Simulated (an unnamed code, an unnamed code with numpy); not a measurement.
# NaCl: the band gap under zero-point and thermal motion, part 4 of 5

Aim: by how much do lattice vibrations shift the gap of NaCl at 0 K and on heating?

unnamed code; DFT PBE, scalar-relativistic, plane waves, PAW.

So far. Step 11 (Thermal line, sign 1): The run ends at a pressure of 1.36 GPa. Step 12 (Displaced supercell, sign -1): The run ends at a pressure of 1.31 GPa.

The database entry behind the starting cell differs from later determinations by our own check (an axis about 0.4 % short against later determinations), so it need not match the best structure at ambient conditions.

## (14) Phonons, k-mesh 9×9×9, q mesh 3×3×3

This step: DFT PBE, scalar-relativistic, plane waves, PAW (unnamed code).

System of this step: NaCl. The structure is cubic, space group Fm-3m (No. 225). The conventional cell has a = 5.620 Å, b = 5.620 Å, c = 5.620 Å, α = 90.00°, β = 90.00°, γ = 90.00°. Nearest to Na lie 6 Cl at 2.81 Å. Nearest to Cl lie 6 Na at 2.81 Å. Farther neighbours and most contacts between anions are not listed.

Contents of input.yaml:

```yaml
crystal:
  lattice:
    - [0.0, 2.81, 2.81]
    - [2.81, 0.0, 2.81]
    - [2.81, 2.81, 0.0]
  atoms:
    - { symbol: Na, position: [0.0, 0.0, 0.0] }
    - { symbol: Cl, position: [0.5, 0.5, 0.5] }
kpoints:
  mp_grid: { grid: [9, 9, 9] }
hamiltonian:
  xc: pbe
scf:
  occupations: { method: fixed }
output:
  eigenvalues: true
phonons:
  method: dfpt
  qmesh: [3, 3, 3]
  temperatures: { t_max: 1000, t_step: 50 }
  qpath:
    path:
      - [[0.0, 0.0, 0.0], [0.5, 0.0, 0.5], [0.625, 0.25, 0.625]]
      - [[0.375, 0.375, 0.75], [0.0, 0.0, 0.0], [0.5, 0.5, 0.5], [0.5, 0.25, 0.75], [0.5, 0.0, 0.5]]
    npoints: 10
```

Launch:

```
> dft run input.yaml --threads 8 --pin off --max-ram 16384MiB --backend cpu --events-out ev --progress --plain --runs-dir out
```

Numbers of over 12 decimals in the logs are rounded to 6 here.

Log:

```text
[...]
Crystal: 2 atoms, lattice volume = 44.376 Å³
Basis set: ecut = 420 eV, 893 PW (Γ), exchange–correlation on 54×54×54 points (8 copies of the dense FFT grid, shifted against one another)
Bands: 12, of which v1, the nominal top of the filled ones, is band 8 counted from 1 (7 counted from 0)
Symmetry: 48 space group operations
k-points: 35 of 729
[...]
optical modes at Γ + LO–TO along q̂ = [0.0000, 1.0000, 0.0000]:
      ω (cm⁻¹)  modes    IR ((D/Å)²/amu)
        167.73      2             3.9701
        257.08      1             1.9851
  optical modes at Γ + LO–TO along q̂ = [0.0000, 0.0000, 1.0000]:
      ω (cm⁻¹)  modes    IR ((D/Å)²/amu)
        167.73      2             3.9701
        257.08      1             1.9851
--- Phonons (arbitrary-q DFPT): 4 irreducible q on the 3×3×3 mesh ---
[...]
interpolated dispersion: 63 rows × 6 modes
[...]
[key lines of the parts left out:]
SCF converged after 10 iterations
Free energy (F): -2569.549295 eV
Fermi energy:    1.186291 eV
```

It took 36 s on 8 threads of Arm Neoverse N1, shared host; peak memory 0.83 GiB.

## (15) Reference at rest, 54 atoms

System of this step: NaCl. The cell holds 54 atoms: 27 Na and 27 Cl. Its edges and angles: a = 11.922 Å, b = 11.922 Å, c = 11.922 Å, α = 60.0°, β = 60.0°, γ = 60.0°. It derives from NaCl, repeated 3×3×3.

Contents of input.yaml:

```yaml
crystal:
  lattice:
    - [0.0, 8.43, 8.43]
    - [8.43, 0.0, 8.43]
    - [8.43, 8.43, 0.0]
  atoms:
    - { symbol: Na, position: [0.0, 0.0, 0.0] }
    - { symbol: Na, position: [0.3333333333, 0.0, 0.0] }
    - { symbol: Na, position: [0.6666666667, 0.0, 0.0] }
    - { symbol: Na, position: [0.0, 0.3333333333, 0.0] }
    - { symbol: Na, position: [0.3333333333, 0.3333333333, 0.0] }
    - { symbol: Na, position: [0.6666666667, 0.3333333333, 0.0] }
    - { symbol: Na, position: [0.0, 0.6666666667, 0.0] }
    - { symbol: Na, position: [0.3333333333, 0.6666666667, 0.0] }
    - { symbol: Na, position: [0.6666666667, 0.6666666667, 0.0] }
    - { symbol: Na, position: [0.0, 0.0, 0.3333333333] }
    - { symbol: Na, position: [0.3333333333, 0.0, 0.3333333333] }
    - { symbol: Na, position: [0.6666666667, 0.0, 0.3333333333] }
    - { symbol: Na, position: [0.0, 0.3333333333, 0.3333333333] }
    - { symbol: Na, position: [0.3333333333, 0.3333333333, 0.3333333333] }
    - { symbol: Na, position: [0.6666666667, 0.3333333333, 0.3333333333] }
    - { symbol: Na, position: [0.0, 0.6666666667, 0.3333333333] }
    - { symbol: Na, position: [0.3333333333, 0.6666666667, 0.3333333333] }
    - { symbol: Na, position: [0.6666666667, 0.6666666667, 0.3333333333] }
    - { symbol: Na, position: [0.0, 0.0, 0.6666666667] }
    - { symbol: Na, position: [0.3333333333, 0.0, 0.6666666667] }
    - { symbol: Na, position: [0.6666666667, 0.0, 0.6666666667] }
    - { symbol: Na, position: [0.0, 0.3333333333, 0.6666666667] }
    - { symbol: Na, position: [0.3333333333, 0.3333333333, 0.6666666667] }
    - { symbol: Na, position: [0.6666666667, 0.3333333333, 0.6666666667] }
    - { symbol: Na, position: [0.0, 0.6666666667, 0.6666666667] }
    - { symbol: Na, position: [0.3333333333, 0.6666666667, 0.6666666667] }
    - { symbol: Na, position: [0.6666666667, 0.6666666667, 0.6666666667] }
    - { symbol: Cl, position: [0.1666666667, 0.1666666667, 0.1666666667] }
    - { symbol: Cl, position: [0.5, 0.1666666667, 0.1666666667] }
    - { symbol: Cl, position: [0.8333333333, 0.1666666667, 0.1666666667] }
    - { symbol: Cl, position: [0.1666666667, 0.5, 0.1666666667] }
    - { symbol: Cl, position: [0.5, 0.5, 0.1666666667] }
    - { symbol: Cl, position: [0.8333333333, 0.5, 0.1666666667] }
    - { symbol: Cl, position: [0.1666666667, 0.8333333333, 0.1666666667] }
    - { symbol: Cl, position: [0.5, 0.8333333333, 0.1666666667] }
    - { symbol: Cl, position: [0.8333333333, 0.8333333333, 0.1666666667] }
    - { symbol: Cl, position: [0.1666666667, 0.1666666667, 0.5] }
    - { symbol: Cl, position: [0.5, 0.1666666667, 0.5] }
    - { symbol: Cl, position: [0.8333333333, 0.1666666667, 0.5] }
    - { symbol: Cl, position: [0.1666666667, 0.5, 0.5] }
    - { symbol: Cl, position: [0.5, 0.5, 0.5] }
    - { symbol: Cl, position: [0.8333333333, 0.5, 0.5] }
    - { symbol: Cl, position: [0.1666666667, 0.8333333333, 0.5] }
    - { symbol: Cl, position: [0.5, 0.8333333333, 0.5] }
    - { symbol: Cl, position: [0.8333333333, 0.8333333333, 0.5] }
    - { symbol: Cl, position: [0.1666666667, 0.1666666667, 0.8333333333] }
    - { symbol: Cl, position: [0.5, 0.1666666667, 0.8333333333] }
    - { symbol: Cl, position: [0.8333333333, 0.1666666667, 0.8333333333] }
    - { symbol: Cl, position: [0.1666666667, 0.5, 0.8333333333] }
    - { symbol: Cl, position: [0.5, 0.5, 0.8333333333] }
    - { symbol: Cl, position: [0.8333333333, 0.5, 0.8333333333] }
    - { symbol: Cl, position: [0.1666666667, 0.8333333333, 0.8333333333] }
    - { symbol: Cl, position: [0.5, 0.8333333333, 0.8333333333] }
    - { symbol: Cl, position: [0.8333333333, 0.8333333333, 0.8333333333] }
kpoints:
  mp_grid: { grid: [2, 2, 2] }
hamiltonian:
  xc: pbe
scf:
  occupations: { method: gaussian, width: 0.01 }
  n_extra_bands: 13
output:
  stress: true
  eigenvalues: true
  eigenstates: { kpoints: [[0.0, 0.0, 0.0], [0.0, 0.0, 0.0]] }
```

Log:

```text
[...]
Crystal: 54 atoms, lattice volume = 1198.154 Å³
Basis set: ecut = 420 eV, 23409 PW (Γ)
Bands: 229, of which v1, the nominal top of the filled ones, is band 216 counted from 1 (215 counted from 0)
Symmetry: 1296 space group operations
[...]
k-points: 3 of 8
[...]
-0.000000       1.044669       0.000000
        0.000000       0.000000       1.044669
  P = ⅓ Tr σ = 1.0447 GPa (10.447 kbar)
--- Band table (eV) ---
  k-point 0: bands = [... 212 lower, 0.9818, 1.1864, 1.1864, 1.1864, 6.3353, 8.2612, 8.2612, 8.2612, ... 9 higher]
  k-point 1: bands = [... 212 lower, 1.1160, 1.1160, 1.1160, 1.1160, 7.1537, 7.1537, 8.4628, 8.5475, ... 9 higher]
  k-point 2: bands = [... 212 lower, 1.0613, 1.0613, 1.0613, 1.0613, 7.4237, 7.4237, 8.1662, 8.1662, ... 9 higher]
[key lines of the parts left out:]
SCF converged after 7 iterations
Free energy (F): -69377.830550 eV
Fermi energy:    3.760856 eV
```

The job ended after 27 s (8 threads; peak memory 3.8 GiB).

The run ends at a pressure of 1.04 GPa.

## (16) The gap's renormalisation, supercell 3×3×3

This step: DFT PBE, scalar-relativistic, plane waves, PAW (unnamed code with numpy post-processing).

Numbers from this step:

* gap at rest: 5.149 eV
* atoms: 54
* zero point renormalisation: -94.4 meV
* Fröhlich term left out: -290.1 meV at 0 K: isotropic Froehlich term of the waves longer than the supercell, not in the shifts above

Fixed cell; edges from the mean electrostatic potential; means over the degenerate sets; no Froehlich term for waves longer than the supercell. Renormalisation, by row:

| T (K) | pairs of lines | gap shift (meV) | standard error (meV) | valence edge (meV) | conduction edge (meV) | potential energy (meV/atom) | harmonic value (meV/atom) | pressure change (GPa) |
| --- | --- | --- | --- | --- | --- | --- | --- | --- |
| 0 | 4 | -94.4 | 4.9 | 74.7 | -19.7 | 13.6 | 13.36 | 0.27 |
| 300 | 4 | -232 | 11.6 | 172.9 | -59 | 41.56 | 39.72 | 0.75 |
| 600 | 4 | -424.1 | 19 | 309.1 | -115 | 83.89 | 76.96 | 1.49 |

## (17) Another volume, V/V0 0.985

A slightly different volume, for the modes' and the gap's change with it.

This step: DFT PBE, scalar-relativistic, plane waves, PAW (unnamed code).

System of this step: NaCl. It takes space group Fm-3m (No. 225, cubic). Conventional cell: a = 5.592 Å, b = 5.592 Å, c = 5.592 Å, α = 90.00°, β = 90.00°, γ = 90.00°. Na has 6 Cl at 2.80 Å nearest. Cl has 6 Na at 2.80 Å nearest. Farther neighbours and most contacts between anions are not listed.

Contents of input.yaml:

```yaml
crystal:
  lattice:
    - [0.0, 2.7958791587, 2.7958791587]
    - [2.7958791587, 0.0, 2.7958791587]
    - [2.7958791587, 2.7958791587, 0.0]
  atoms:
    - { symbol: Na, position: [0.0, 0.0, 0.0] }
    - { symbol: Cl, position: [0.5, 0.5, 0.5] }
kpoints:
  mp_grid: { grid: [9, 9, 9] }
hamiltonian:
  xc: pbe
scf:
  occupations: { method: fixed }
output:
  forces: true
  stress: true
  eigenvalues: true
```

Log:

```text
[...]
Crystal: 2 atoms, lattice volume = 43.710 Å³
Basis set: ecut = 420 eV, 869 PW (Γ), exchange–correlation on 54×54×54 points (8 copies of the dense FFT grid, shifted against one another)
Bands: 12, of which v1, the nominal top of the filled ones, is band 8 counted from 1 (7 counted from 0)
Symmetry: 48 space group operations
[...]
k-points: 35 of 729
[...]
SCF iter   1: F=—  HF=-2569.544143 eV  |F-HF|=—  |Δ(HF+E_count)|=         —  Δρ=1.01e-3  dr2=6.10e-4  ethr=1.77e-3  ⟨swp⟩=5.0  Hψ=2139  notcnv=0  defer=57
[...]
SCF iter   7: F=-2569.544049 eV  HF=-2569.544049 eV  |F-HF|=1.80e-8  |Δ(HF+E_count)|=   1.26e-7  Δρ=6.09e-6  dr2=2.48e-8  ethr=6.25e-10  ⟨swp⟩=5.0  Hψ=2048  notcnv=0
SCF 1 converged in 7 iterations: F = -2569.544049 eV  dr2 = 2.48e-8
[...]
SCF converged after 7 iterations
Free energy (F): -2569.544049 eV
[...]
Internal energy: -2569.544049 eV  (E = F + TS)
E sigma→0 (E₀):  -2569.544049 eV
Fermi energy:    1.304224 eV
[...]
--- Stress (GPa, compression-positive) ---
        1.487313       0.000000       0.000000
       -0.000000       1.487313       0.000000
       -0.000000       0.000000       1.487313
  P = ⅓ Tr σ = 1.4873 GPa (14.873 kbar)
--- Band table (eV; the first three rows and the last of 35) ---
  k-point 0: bands = [... 4 lower, -11.4110, 1.3042, 1.3042, 1.3042, 6.5130, 12.3604, 12.3604, 12.3604]
  k-point 1: bands = [... 4 lower, -11.3710, 0.9940, 1.2699, 1.2699, 6.9222, 11.9291, 12.5214, 12.5214]
  k-point 2: bands = [... 4 lower, -11.2673, 0.3357, 1.1853, 1.1853, 7.7876, 11.3908, 12.6864, 12.6864]
  k-point 34: bands = [... 4 lower, -10.9883, -0.0732, 0.1861, 0.5920, 10.2167, 10.7638, 11.1122, 13.0517]
```

Run time: 0.51 s. Hardware: 8 threads; peak memory 0.37 GiB; 2.3 s of CPU time.

This step gave:

| Property | Result |
| --- | --- |
| free energy | -2569.5440 eV |
| pressure | 1.487 GPa |
| energy per atom | -1284.7720 eV |
| volume per atom | 21.86 Å³ |
| gap on the ground-state mesh | 5.209 eV |
| direct gap on the ground-state mesh | 5.209 eV |

The run ends at a pressure of 1.49 GPa.

## (18) Band edges at this volume, V/V0 0.985

input.yaml, the sections that differ from step 17:

```yaml
scf:
  occupations: { method: gaussian, width: 0.01 }
  n_extra_bands: 8
output:
  eigenvalues: true
  eigenstates: { kpoints: [[0.0, 0.0, 0.0], [0.0, 0.0, 0.0]] }
checkpoint:
  read: start.run
  write: ck
  compress: false
  write_wavefunctions: false
  write_every: 100000
# crystal, kpoints, hamiltonian: as in step 17
```

Log:

```text
[...]
Crystal: 2 atoms, lattice volume = 43.710 Å³
Basis set: ecut = 420 eV, 869 PW (Γ)
Bands: 16, of which v1, the nominal top of the filled ones, is band 8 counted from 1 (7 counted from 0)
Symmetry: 48 space group operations
[...]
k-points: 35 of 729
[...]
SCF iter   3: F=-2569.544031 eV  HF=-2569.544031 eV  |F-HF|=7.30e-10  |Δ(HF+E_count)|=  2.92e-10  Δρ=1.05e-6  dr2=1.52e-10  ethr=3.73e-11  ⟨swp⟩=1.0  Hψ=1375  notcnv=0
SCF 1 converged in 3 iterations: F = -2569.544031 eV  dr2 = 1.52e-10
[...]
SCF converged after 3 iterations
Free energy (F): -2569.544031 eV
[...]
Internal energy: -2569.544031 eV  (E = F + TS)
E sigma→0 (E₀):  -2569.544031 eV
Fermi energy:    3.908589 eV
[...]
--- Band table (eV; the first three rows and the last of 35) ---
  k-point 0: bands = [... 4 lower, -11.4111, 1.3042, 1.3042, 1.3042, 6.5130, 12.3603, 12.3603, 12.3603, ... 4 higher]
  k-point 1: bands = [... 4 lower, -11.3711, 0.9940, 1.2699, 1.2699, 6.9222, 11.9291, 12.5214, 12.5214, ... 4 higher]
  k-point 2: bands = [... 4 lower, -11.2674, 0.3357, 1.1853, 1.1853, 7.7876, 11.3908, 12.6865, 12.6865, ... 4 higher]
  k-point 34: bands = [... 4 lower, -10.9884, -0.0732, 0.1861, 0.5920, 10.2168, 10.7637, 11.1122, 13.0519, ... 4 higher]
```

It took 0.56 s on 8 threads; peak memory 0.36 GiB.

From the run's Fermi level; bands 1 to 8 are filled. Levels at the listed points:

```
k1  k2  k3  band 6 (eV)  band 7 (eV)  band 8 (eV)  band 9 (eV)  band 10 (eV)  band 11 (eV)
 0   0   0       -2.604       -2.604       -2.604        2.604         8.452         8.452
 0   0   0       -2.604       -2.604       -2.604        2.604         8.452         8.452
```

## (19) Phonons, k-mesh 9×9×9, q mesh 3×3×3 (run 2)

input.yaml, the sections that differ from step 18:

```yaml
scf:
  occupations: { method: fixed }
output:
  eigenvalues: true
phonons:
  method: dfpt
  qmesh: [3, 3, 3]
  temperatures: { t_max: 1000, t_step: 50 }
  qpath:
    path:
      - [[0.0, 0.0, 0.0], [0.5, 0.0, 0.5], [0.625, 0.25, 0.625]]
      - [[0.375, 0.375, 0.75], [0.0, 0.0, 0.0], [0.5, 0.5, 0.5], [0.5, 0.25, 0.75], [0.5, 0.0, 0.5]]
    npoints: 10
# crystal, kpoints, hamiltonian: as in step 18
# checkpoint: removed
```

Log:

```text
[...]
Crystal: 2 atoms, lattice volume = 43.710 Å³
Basis set: ecut = 420 eV, 869 PW (Γ), exchange–correlation on 54×54×54 points (8 copies of the dense FFT grid, shifted against one another)
Bands: 12, of which v1, the nominal top of the filled ones, is band 8 counted from 1 (7 counted from 0)
Symmetry: 48 space group operations
k-points: 35 of 729
[...]
optical modes at Γ + LO–TO along q̂ = [0.0000, 1.0000, 0.0000]:
      ω (cm⁻¹)  modes    IR ((D/Å)²/amu)
        174.07      2             3.9410
        261.46      1             1.9705
  optical modes at Γ + LO–TO along q̂ = [0.0000, 0.0000, 1.0000]:
      ω (cm⁻¹)  modes    IR ((D/Å)²/amu)
        174.07      2             3.9410
        261.46      1             1.9705
--- Phonons (arbitrary-q DFPT): 4 irreducible q on the 3×3×3 mesh ---
[...]
interpolated dispersion: 63 rows × 6 modes
[...]
[key lines of the parts left out:]
SCF converged after 10 iterations
Free energy (F): -2569.544049 eV
Fermi energy:    1.304038 eV
```

Elapsed: 35 s, on 8 threads; peak memory 0.83 GiB.

LO-TO term included. Phonon branches along the path, in cm⁻¹:

```
    point  branch 1  branch 2  branch 3  branch 4  branch 5  branch 6
        Γ         0         0         0       174       174       262
  halfway        59        59       142       181       181       211
        X        85        85       134       182       182       197
  halfway        90       100       132       179       184       196
        U       102       126       134       170       186       194
jump to K       102       126       134       170       186       194
  halfway        71        98       134       149       184       232
        Γ         0         0         0       174       174       262
  halfway        73        73       112       164       164       249
        L       122       122       144       144       182       221
  halfway       115       121       150       159       184       200
        W       117       117       142       160       191       191
  halfway        96       110       130       176       185       195
        X        85        85       134       182       182       197
```

The phonon branches as a text plot (rows in cm⁻¹):

```
    256 |***                      **********
    245 |   *                    *          **
    234 |                       *             **
    223 |    **                *                ***
    212 |      *                                   **
    202 |            **      **                      **        **
    191 |       * ***  *********                       ********
    180 | ***************       ******          *******       ***
    169 |*       *       ** ***   ***********  *            **
    158 |       *          *     *           **      *******
    147 |      *  **        *  **             *************
    136 |           ****  *  ** *            *             *  ***
    125 |               ***  **                  ******    ***
    114 |    **         *  **  * *          *  **  ********* *
    104 |              * **  ** *             *             ***
     93 |   *         ***                  *                  **
     82 |         *****        * ***         *                 **
     71 |       **              *         * *
     60 |  *   *                 ****      *
     49 |    **                          **
     38 |   *                     ***
     27 | **                        **  **
     16 | *                          *  *
      5 |*                            **
         Γ           X  U|K            Γ         L        W     X
```

The highest branch reaches 262 cm⁻¹ on this path, at Γ. No branch goes imaginary on this path.

## (20) Another volume, V/V0 1.015

A slightly different volume, for the modes' and the gap's change with it.

The cell differs from the one that the last finished run ended in (a 3.954 → 3.994 Å, b 3.954 → 3.994 Å, c 3.954 → 3.994 Å).

input.yaml, the sections that differ from step 19:

```yaml
crystal:
  lattice:
    - [0.0, 2.8239803296, 2.8239803296]
    - [2.8239803296, 0.0, 2.8239803296]
    - [2.8239803296, 2.8239803296, 0.0]
  atoms:
    - { symbol: Na, position: [0.0, 0.0, 0.0] }
    - { symbol: Cl, position: [0.5, 0.5, 0.5] }
output:
  forces: true
  stress: true
  eigenvalues: true
# kpoints, hamiltonian, scf: as in step 19
# phonons: removed
```

Log:

```text
[...]
Crystal: 2 atoms, lattice volume = 45.042 Å³
Basis set: ecut = 420 eV, 893 PW (Γ), exchange–correlation on 54×54×54 points (8 copies of the dense FFT grid, shifted against one another)
Bands: 12, of which v1, the nominal top of the filled ones, is band 8 counted from 1 (7 counted from 0)
Symmetry: 48 space group operations
[...]
k-points: 35 of 729
[...]
--- Band table (eV; the first three rows and the last of 35) ---
  k-point 0: bands = [... 4 lower, -11.5738, 1.0729, 1.0729, 1.0729, 6.1639, 12.1022, 12.1022, 12.1022]
  k-point 1: bands = [... 4 lower, -11.5371, 0.7768, 1.0407, 1.0407, 6.5630, 11.6674, 12.2572, 12.2572]
  k-point 2: bands = [... 4 lower, -11.4421, 0.1481, 0.9614, 0.9614, 7.4209, 11.1026, 12.4038, 12.4038]
  k-point 34: bands = [... 4 lower, -11.1857, -0.2387, 0.0094, 0.3969, 9.8612, 10.4746, 10.7824, 12.6730]
[key lines of the parts left out:]
SCF converged after 7 iterations
Free energy (F): -2569.552769 eV
Fermi energy:    1.072916 eV
P = ⅓ Tr σ = 0.6357 GPa (6.357 kbar)
```

It took 0.49 s on 8 threads; peak memory 0.36 GiB.

This step gave:

```
free energy                         : -2569.5528 eV
pressure                            : 0.6357 GPa
energy per atom                     : -1284.7764 eV
volume per atom                     : 22.52 Å³
gap on the ground-state mesh        : 5.091 eV
direct gap on the ground-state mesh : 5.091 eV
```

Between step 17 and this run (V/V0 1.015) the value for the gap on the ground-state mesh moves from 5.21 eV to 5.09 eV.

[end of part 4 of 5]

[Launcher and loader lines and one remark on files are left out of these logs.]

[Logs are printed without paths, hosts, clocks, repeated set-up lines and the standing remarks that a program may print on its own settings, such as how far it seeks lower states.]

[Hosts, paths, dates, database ids (printed as entryN), source tags and the programs' standing remarks are cut or masked in the printed files.]
